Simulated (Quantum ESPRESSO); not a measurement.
# Grüneisen parameters and expansion of CaF2 (Fm-3m), part 4 of 8

Wanted: mode Grüneisen parameters of CaF2 and a free-energy fit over volumes.

Experimental results on record:
- heat capacity C_P per formula unit 68.7 J/mol/K near room temperature (given in “High-Throughput Prediction of Finite-Temperature Properties using the Quasi-Harmonic Approximation”, 2016, arXiv:1603.06924)

Quantum ESPRESSO 7.5; DFT LDA, scalar-relativistic, plane waves, GBRV ultrasoft pseudopotentials.

So far. Step 3 (Relaxation): After the last step pw.x solved the final cell once more on a basis chosen for it, which moves the energy without moving the atoms. Step 4 (Ground state at this cell): On a basis chosen for the relaxed cell the pressure is -0.009 GPa, small enough for phonons.

### 5. Born charges and dielectric tensor

In a polar crystal the Born charges and ε∞ give the long-range dipole term that a finite supercell misses. They are those of this k-mesh and were not tested on a denser one; where the gap is small they converge slowly, and the LO modes with them.

Input file ph.in:

```
phonons
&inputph
   prefix = 'x'
   outdir = './tmp'
   fildyn = 'x.dyn'
   tr2_ph = 1.0d-18
   epsil = .true.
/
0.000000000 0.000000000 0.000000000
```

Input file scf.in:

```
&control
   calculation = 'scf'
   prefix = 'x'
   outdir = './tmp'
   pseudo_dir = './pseudo'
   tprnfor = .true.
   tstress = .true.
/
&system
   ibrav = 0
   nat = 3
   ntyp = 2
   ecutwfc = 45.0
   ecutrho = 270.0
   occupations = 'fixed'
   nbnd = 14
/
&electrons
   conv_thr = 1.0d-12
   mixing_beta = 0.7
   electron_maxstep = 100
/
ATOMIC_SPECIES
 Ca     40.0780  Ca.upf
 F      18.9984  F.upf
CELL_PARAMETERS angstrom
     0.000000000    2.663030348    2.663030348
     2.663030348    0.000000000    2.663030348
     2.663030348    2.663030348    0.000000000
ATOMIC_POSITIONS crystal
 Ca     0.000000000   0.000000000   0.000000000
 F      0.250000000   0.250000000   0.250000000
 F      0.750000000   0.750000000   0.750000000
K_POINTS automatic
 8 8 8 0 0 0
```

The run is started by

```console
> OMP_NUM_THREADS=1 mpirun -n 8 ph.x -nk 8 -in ph.in > ph.out
```

The program printed:

```text
[banner, memory and clock lines left out]
Program PHONON v.7.5

     ./tmp/x.save/

     IMPORTANT: XC functional enforced from input :
     Exchange-correlation= PZ
                           (   1   1   0   0   0   0   0)
     Any further DFT definition will be discarded
     Please, verify this is what you really want

     G-vector sticks info

     Check: negative core charge=   -0.000002
     Reading collected, re-writing distributed wavefunctions in ./tmp/

     Number and degeneracy of irreps per q-point
       N         xq(1)         xq(2)         xq(3)   N irreps
       1   0.000000000   0.000000000   0.000000000       3
        3   3   3

     Calculation of q =    0.0000000   0.0000000   0.0000000

     phonons

     bravais-lattice index     =            0
     lattice parameter (alat)  =       7.1169  a.u.
     unit-cell volume          =     254.8913 (a.u.)^3
     number of atoms/cell      =            3
     number of atomic types    =            2
     kinetic-energy cut-off    =      45.0000  Ry
     charge density cut-off    =     270.0000  Ry
     convergence threshold     =      1.0E-18
     beta                      =       0.7000
     number of iterations used =            4
     Exchange-correlation= PZ
                           (   1   1   0   0   0   0   0)

     celldm(1)=    7.11689  celldm(2)=    0.00000  celldm(3)=    0.00000
     celldm(4)=    0.00000  celldm(5)=    0.00000  celldm(6)=    0.00000

     crystal axes: (cart. coord. in units of alat)
               a(1) = (  0.0000  0.7071  0.7071 )
               a(2) = (  0.7071  0.0000  0.7071 )
               a(3) = (  0.7071  0.7071  0.0000 )

     reciprocal axes: (cart. coord. in units 2 pi/alat)
               b(1) = ( -0.7071  0.7071  0.7071 )
               b(2) = (  0.7071 -0.7071  0.7071 )
               b(3) = (  0.7071  0.7071 -0.7071 )

     Atoms inside the unit cell:

     Cartesian axes

     site n.  atom      mass           positions (alat units)
        1  Ca     40.0780   tau(    1) = (    0.00000    0.00000    0.00000  )
        2  F      18.9984   tau(    2) = (    0.35355    0.35355    0.35355  )
        3  F      18.9984   tau(    3) = (    1.06066    1.06066    1.06066  )

     Computing dynamical matrix for
                    q = (   0.0000000   0.0000000   0.0000000 )

     49 Sym.Ops. (with q -> -q+G )

     G cutoff =  346.4049  (  19195 G-vectors)     FFT grid: ( 40, 40, 40)
     G cutoff =  230.9366  (  10417 G-vectors)  smooth grid: ( 32, 32, 32)
     number of k points=    29
                       cart. coord. in units 2pi/alat
        k(    1) = (   0.0000000   0.0000000   0.0000000), wk =   0.0039062
        k(    2) = (   0.0883883   0.0883883  -0.0883883), wk =   0.0312500
        k(    3) = (   0.1767767   0.1767767  -0.1767767), wk =   0.0312500
        k(    4) = (   0.2651650   0.2651650  -0.2651650), wk =   0.0312500
        k(    5) = (  -0.3535534  -0.3535534   0.3535534), wk =   0.0156250
        k(    6) = (   0.1767767   0.0000000   0.0000000), wk =   0.0234375
        k(    7) = (   0.2651650   0.0883883  -0.0883883), wk =   0.0937500
        k(    8) = (   0.3535534   0.1767767  -0.1767767), wk =   0.0937500
        k(    9) = (  -0.2651650  -0.4419417   0.4419417), wk =   0.0937500
        k(   10) = (  -0.1767767  -0.3535534   0.3535534), wk =   0.0937500
        k(   11) = (  -0.0883883  -0.2651650   0.2651650), wk =   0.0937500
        k(   12) = (   0.0000000  -0.1767767   0.1767767), wk =   0.0468750
        k(   13) = (   0.3535534   0.0000000   0.0000000), wk =   0.0234375
        k(   14) = (   0.4419417   0.0883883  -0.0883883), wk =   0.0937500
        k(   15) = (  -0.1767767  -0.5303301   0.5303301), wk =   0.0937500
        k(   16) = (  -0.0883883  -0.4419417   0.4419417), wk =   0.0937500
[...]
k(   22) = (   0.3535534   0.1767767   0.0000000), wk =   0.0937500
        k(   23) = (  -0.2651650  -0.4419417   0.6187184), wk =   0.1875000
        k(   24) = (  -0.1767767  -0.3535534   0.5303301), wk =   0.0937500
        k(   25) = (  -0.1767767  -0.5303301   0.7071068), wk =   0.0937500
        k(   26) = (  -0.0883883  -0.4419417   0.6187184), wk =   0.1875000
        k(   27) = (   0.0000000  -0.3535534   0.5303301), wk =   0.0937500
        k(   28) = (  -0.7071068   0.1767767  -0.0000000), wk =   0.0468750
        k(   29) = (  -0.7071068   0.3535534   0.0000000), wk =   0.0234375

     PseudoPot. # 1 for Ca read from file:
     ./pseudo/Ca.upf
     Pseudo is Ultrasoft + core correction, Zval = 10.0
     Using radial grid of  845 points,  6 beta functions with:
                l(1) =   0
                l(2) =   0
                l(3) =   1
                l(4) =   1
                l(5) =   2
                l(6) =   2
     Q(r) pseudized with  8 coefficients,  rinner =    1.500   1.500   1.500
                                                       1.500   1.500

     PseudoPot. # 2 for F  read from file:
     ./pseudo/F.upf
     Pseudo is Ultrasoft, Zval =  7.0
     Using radial grid of  799 points,  4 beta functions with:
                l(1) =   0
                l(2) =   0
                l(3) =   1
                l(4) =   1
     Q(r) pseudized with  8 coefficients,  rinner =    0.950   0.950   0.950

     Mode symmetry, O_h (m-3m)  point group:

     Electric field:
     Dielectric constant
     Born effective charges as d Force / d E

     Atomic displacements:
     There are    3 irreducible representations

     Representation     1      3 modes -  To be done

     Representation     2      3 modes -  To be done

     Representation     3      3 modes -  To be done

     Alpha used in Ewald sum =   2.6000

     Electric Fields Calculation

      thresh= 1.000E-02 alpha_mix =  0.700 |ddv_scf|^2 =  2.577E-08

      thresh= 1.605E-05 alpha_mix =  0.700 |ddv_scf|^2 =  2.855E-09

      thresh= 5.343E-06 alpha_mix =  0.700 |ddv_scf|^2 =  4.737E-11

      thresh= 6.882E-07 alpha_mix =  0.700 |ddv_scf|^2 =  8.621E-13

      thresh= 9.285E-08 alpha_mix =  0.700 |ddv_scf|^2 =  8.807E-15

      thresh= 9.385E-09 alpha_mix =  0.700 |ddv_scf|^2 =  1.416E-17

      thresh= 3.763E-10 alpha_mix =  0.700 |ddv_scf|^2 =  5.760E-19

     End of electric fields calculation

          Dielectric constant in cartesian axis

          (       2.362648661       0.000000000       0.000000000 )
          (       0.000000000       2.362648661       0.000000000 )
          (       0.000000000       0.000000000       2.362648661 )

          Effective charges (d Force / dE) in cartesian axis without acoustic sum rule applied (asr)

           atom    1  Ca    Mean Z*:        2.37754
      Ex  (        2.37754        0.00000       -0.00000 )
      Ey  (        0.00000        2.37754       -0.00000 )
      Ez  (       -0.00000        0.00000        2.37754 )
           atom    2  F     Mean Z*:       -1.18822
      Ex  (       -1.18822       -0.00000       -0.00000 )
      Ey  (       -0.00000       -1.18822        0.00000 )
      Ez  (       -0.00000        0.00000       -1.18822 )
           atom    3  F     Mean Z*:       -1.18822
      Ex  (       -1.18822        0.00000       -0.00000 )
      Ey  (        0.00000       -1.18822       -0.00000 )
      Ez  (       -0.00000       -0.00000       -1.18822 )

          Effective charges Sum: Mean:        0.00111
              0.00111        0.00000       -0.00000
              0.00000        0.00111        0.00000
             -0.00000       -0.00000        0.00111

          Effective charges (d Force / dE) in cartesian axis with asr applied:
           atom    1  Ca    Mean Z*:        2.37717
      E*x (        2.37717        0.00000       -0.00000 )
      E*y (        0.00000        2.37717       -0.00000 )
      E*z (       -0.00000        0.00000        2.37717 )
           atom    2  F     Mean Z*:       -1.18858
      E*x (       -1.18858       -0.00000        0.00000 )
      E*y (       -0.00000       -1.18858        0.00000 )
      E*z (        0.00000        0.00000       -1.18858 )
           atom    3  F     Mean Z*:       -1.18858
      E*x (       -1.18858       -0.00000        0.00000 )
      E*y (       -0.00000       -1.18858       -0.00000 )
      E*z (        0.00000       -0.00000       -1.18858 )

     Representation #   1 modes #   1   2   3

     Self-consistent Calculation

      thresh= 1.000E-02 alpha_mix =  0.700 |ddv_scf|^2 =  1.218E-06

      thresh= 1.104E-04 alpha_mix =  0.700 |ddv_scf|^2 =  1.285E-09

      thresh= 3.584E-06 alpha_mix =  0.700 |ddv_scf|^2 =  1.480E-11

      thresh= 3.848E-07 alpha_mix =  0.700 |ddv_scf|^2 =  6.506E-14

      thresh= 2.551E-08 alpha_mix =  0.700 |ddv_scf|^2 =  1.170E-16

      thresh= 1.082E-09 alpha_mix =  0.700 |ddv_scf|^2 =  1.167E-18

      thresh= 1.080E-10 alpha_mix =  0.700 |ddv_scf|^2 =  2.288E-20

     End of self-consistent calculation

     Convergence has been achieved

     Representation #   2 modes #   4   5   6

     Self-consistent Calculation

      thresh= 1.000E-02 alpha_mix =  0.700 |ddv_scf|^2 =  6.881E-07

      thresh= 8.295E-05 alpha_mix =  0.700 |ddv_scf|^2 =  5.172E-09

[...]
thresh= 7.468E-10 alpha_mix =  0.700 |ddv_scf|^2 =  3.688E-19

     End of self-consistent calculation

     Convergence has been achieved

     Representation #   3 modes #   7   8   9

     Self-consistent Calculation

      thresh= 1.000E-02 alpha_mix =  0.700 |ddv_scf|^2 =  1.225E-06

      thresh= 1.107E-04 alpha_mix =  0.700 |ddv_scf|^2 =  1.251E-07

      thresh= 3.537E-05 alpha_mix =  0.700 |ddv_scf|^2 =  6.777E-10

      thresh= 2.603E-06 alpha_mix =  0.700 |ddv_scf|^2 =  1.044E-12

      thresh= 1.022E-07 alpha_mix =  0.700 |ddv_scf|^2 =  6.082E-15

      thresh= 7.799E-09 alpha_mix =  0.700 |ddv_scf|^2 =  3.187E-17

      thresh= 5.646E-10 alpha_mix =  0.700 |ddv_scf|^2 =  6.872E-19

     End of self-consistent calculation

     Convergence has been achieved

     Number of q in the star =    1
     List of q in the star:
          1   0.000000000   0.000000000   0.000000000

          Dielectric constant in cartesian axis

          (       2.362648661       0.000000000       0.000000000 )
          (       0.000000000       2.362648661       0.000000000 )
          (       0.000000000       0.000000000       2.362648661 )

          Effective charges (d Force / dE) in cartesian axis without acoustic sum rule applied (asr)

           atom    1  Ca    Mean Z*:        2.37754
      Ex  (        2.37754        0.00000       -0.00000 )
      Ey  (        0.00000        2.37754       -0.00000 )
      Ez  (       -0.00000        0.00000        2.37754 )
           atom    2  F     Mean Z*:       -1.18822
      Ex  (       -1.18822       -0.00000       -0.00000 )
      Ey  (       -0.00000       -1.18822        0.00000 )
      Ez  (       -0.00000        0.00000       -1.18822 )
           atom    3  F     Mean Z*:       -1.18822
      Ex  (       -1.18822        0.00000       -0.00000 )
      Ey  (        0.00000       -1.18822       -0.00000 )
      Ez  (       -0.00000       -0.00000       -1.18822 )

          Effective charges Sum: Mean:        0.00111
              0.00111        0.00000       -0.00000
              0.00000        0.00111        0.00000
             -0.00000       -0.00000        0.00111

          Effective charges (d Force / dE) in cartesian axis with asr applied:
           atom    1  Ca    Mean Z*:        2.37717
      E*x (        2.37717        0.00000       -0.00000 )
      E*y (        0.00000        2.37717       -0.00000 )
      E*z (       -0.00000        0.00000        2.37717 )
           atom    2  F     Mean Z*:       -1.18858
      E*x (       -1.18858       -0.00000        0.00000 )
      E*y (       -0.00000       -1.18858        0.00000 )
      E*z (        0.00000        0.00000       -1.18858 )
           atom    3  F     Mean Z*:       -1.18858
      E*x (       -1.18858       -0.00000        0.00000 )
      E*y (       -0.00000       -1.18858       -0.00000 )
      E*z (        0.00000       -0.00000       -1.18858 )

     Diagonalizing the dynamical matrix

     q = (    0.000000000   0.000000000   0.000000000 )

 **************************************************************************
     freq (    1) =      -0.330233 [THz] =     -11.015400 [cm-1]
     freq (    2) =      -0.330233 [THz] =     -11.015400 [cm-1]
     freq (    3) =      -0.330233 [THz] =     -11.015400 [cm-1]
     freq (    4) =       8.348374 [THz] =     278.471789 [cm-1]
     freq (    5) =       8.348374 [THz] =     278.471789 [cm-1]
     freq (    6) =       8.348374 [THz] =     278.471789 [cm-1]
     freq (    7) =      10.157846 [THz] =     338.829255 [cm-1]
     freq (    8) =      10.157846 [THz] =     338.829255 [cm-1]
     freq (    9) =      10.157846 [THz] =     338.829255 [cm-1]
 **************************************************************************

     Mode symmetry, O_h (m-3m)  point group:

     freq (   1-   3) =        -11.0  [cm-1]   --> T_1u G_15  G_4- I
     freq (   4-   6) =        278.5  [cm-1]   --> T_1u G_15  G_4- I
     freq (   7-   9) =        338.8  [cm-1]   --> T_2g G_25' G_5+ R
```

Elapsed: 39 s, on 8 MPI ranks of Arm Neoverse V1, shared host; 5.2 min of CPU time.

ε∞:

```
2.36 0.00 0.00
0.00 2.36 0.00
0.00 0.00 2.36
```

Born charge (rows field, columns displacement), before the sum rule (e), principal values of the symmetric part by kind of site:

```tsv
atom	atoms with these values	low	middle	high	mean
Ca1	1	2.38	2.38	2.38	2.38
F2	2	-1.19	-1.19	-1.19	-1.19
```

In full for F2:

```
-1.19  0.00  0.00
 0.00 -1.19  0.00
 0.00  0.00 -1.19
```

The Born charges sum to zero within 0.0011 e; the rest is removed before use. Acoustic frequencies in this log differ from zero by the error of the sum rule, which ph.x does not impose.

(Part 4 of 8 ends here.)

[Logs are printed without paths, hosts, clocks, repeated set-up lines and the standing remarks that a program may print on its own settings, such as how far it seeks lower states.]

[Hosts, paths, dates, database ids (printed as entryN), source tags and the programs' standing remarks are cut or masked in the printed files.]

[A step with changed settings may run another functional than the one named; its input shows which.]

[Of the runs on displaced cells, only some may be shown.]
